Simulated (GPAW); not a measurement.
Records of electronic-structure calculations.

### Na K-edge XANES of NaHCO2 (C2/c)

Symmetry: C2/c, No. 15, monoclinic system. Conventional cell: a = 6.303 Å, b = 6.908 Å, c = 6.235 Å, α = 90.00°, β = 116.23°, γ = 90.00°. Na has 6 O at 2.43 to 2.54 Å nearest. O has 1 C at 1.27 Å and 1 H at 2.04 Å and 3 Na at 2.43 to 2.54 Å nearest. Nearest to C lie 1 H at 1.11 Å and 2 O at 1.27 Å. Nearest to H lie 1 C at 1.11 Å. Farther neighbours and most contacts between anions are not listed.

```
method                                          : X-ray absorption from dipole matrix elements to empty bands, plane-wave PAW LDA (and 1 further level or step)
program                                         : GPAW 26.7.0
settings of one run                             : absorber element Na, edge K, core hole FCH, cutoff 500 eV, 4×4×3 k-mesh, smearing width 0.02 eV, charge keyword 0 e, hole distance 4.676 Å, k mesh spectrum 5×5×4, empty bands 75, core width tabulated 0.3 eV
cost                                            : 9 runs, 6.7 min in all on 4 MPI ranks of Intel Xeon Platinum 8488C (Sapphire Rapids), shared host (the runs of this entry)
notes                                           : The holes are only 4.7 Å apart, so the shape is probably not converged with cell size; no larger cell was run here. The mesh is coarse (0.29 Å⁻¹ between points), so small maxima may be mesh ripples. The structure is a computed Materials Project entry and may be a hypothetical form.
absorber and edge                               : Na K, atom 1 of the ground-state input (counted from 1)
surroundings                                    : 2 O at 2.43 Å, 2 O at 2.46 Å and 2 O at 2.54 Å (6-fold, site symmetry 2)
highest intensity below 16 eV                   : 3.6 eV above the zero, height 2.31
photon energy of the zero, with the added terms : 1065.5 eV (raw 1077.4 eV; LDA puts this hole about 6 eV below PBE, itself good to a few eV)
```

The Na K edge of atom 1, with 2 O at 2.43 Å, 2 O at 2.46 Å and 2 O at 2.54 Å (6-fold, site symmetry 2), has its highest intensity of the first 16 eV at 3.6 eV above the zero, near 1069 eV in photon energy (LDA puts this hole about 6 eV below PBE, itself good to a few eV), 2.3 times the mean level of the first 20 eV (Gaussian full width 0.9 eV up to 4 eV, rising linearly to 3.5 eV at 25 eV). With each curve scaled to its own mean, the area from −2 to 6 eV with the hole is 7.2 against 2.8, and the centre of weight from −1 to 20 eV moves by -2.8 eV: the hole pulls the absorber's empty states down.

[Logs are printed without paths, hosts, clocks, repeated set-up lines and the standing remarks that a program may print on its own settings, such as how far it seeks lower states.]

[Hosts, paths, dates, database ids (printed as entryN), source tags and the programs' standing remarks are cut or masked in the printed files.]

[Lists of maxima count a maximum above −3 eV only where it reaches 4 % of the highest in the window and stands out from its surroundings by 2 % of it (1.5 % where it reaches 55 %); shoulders and weaker maxima are passed over, and of the rest the first, up to two pre-edge ones and the few strongest are named.]
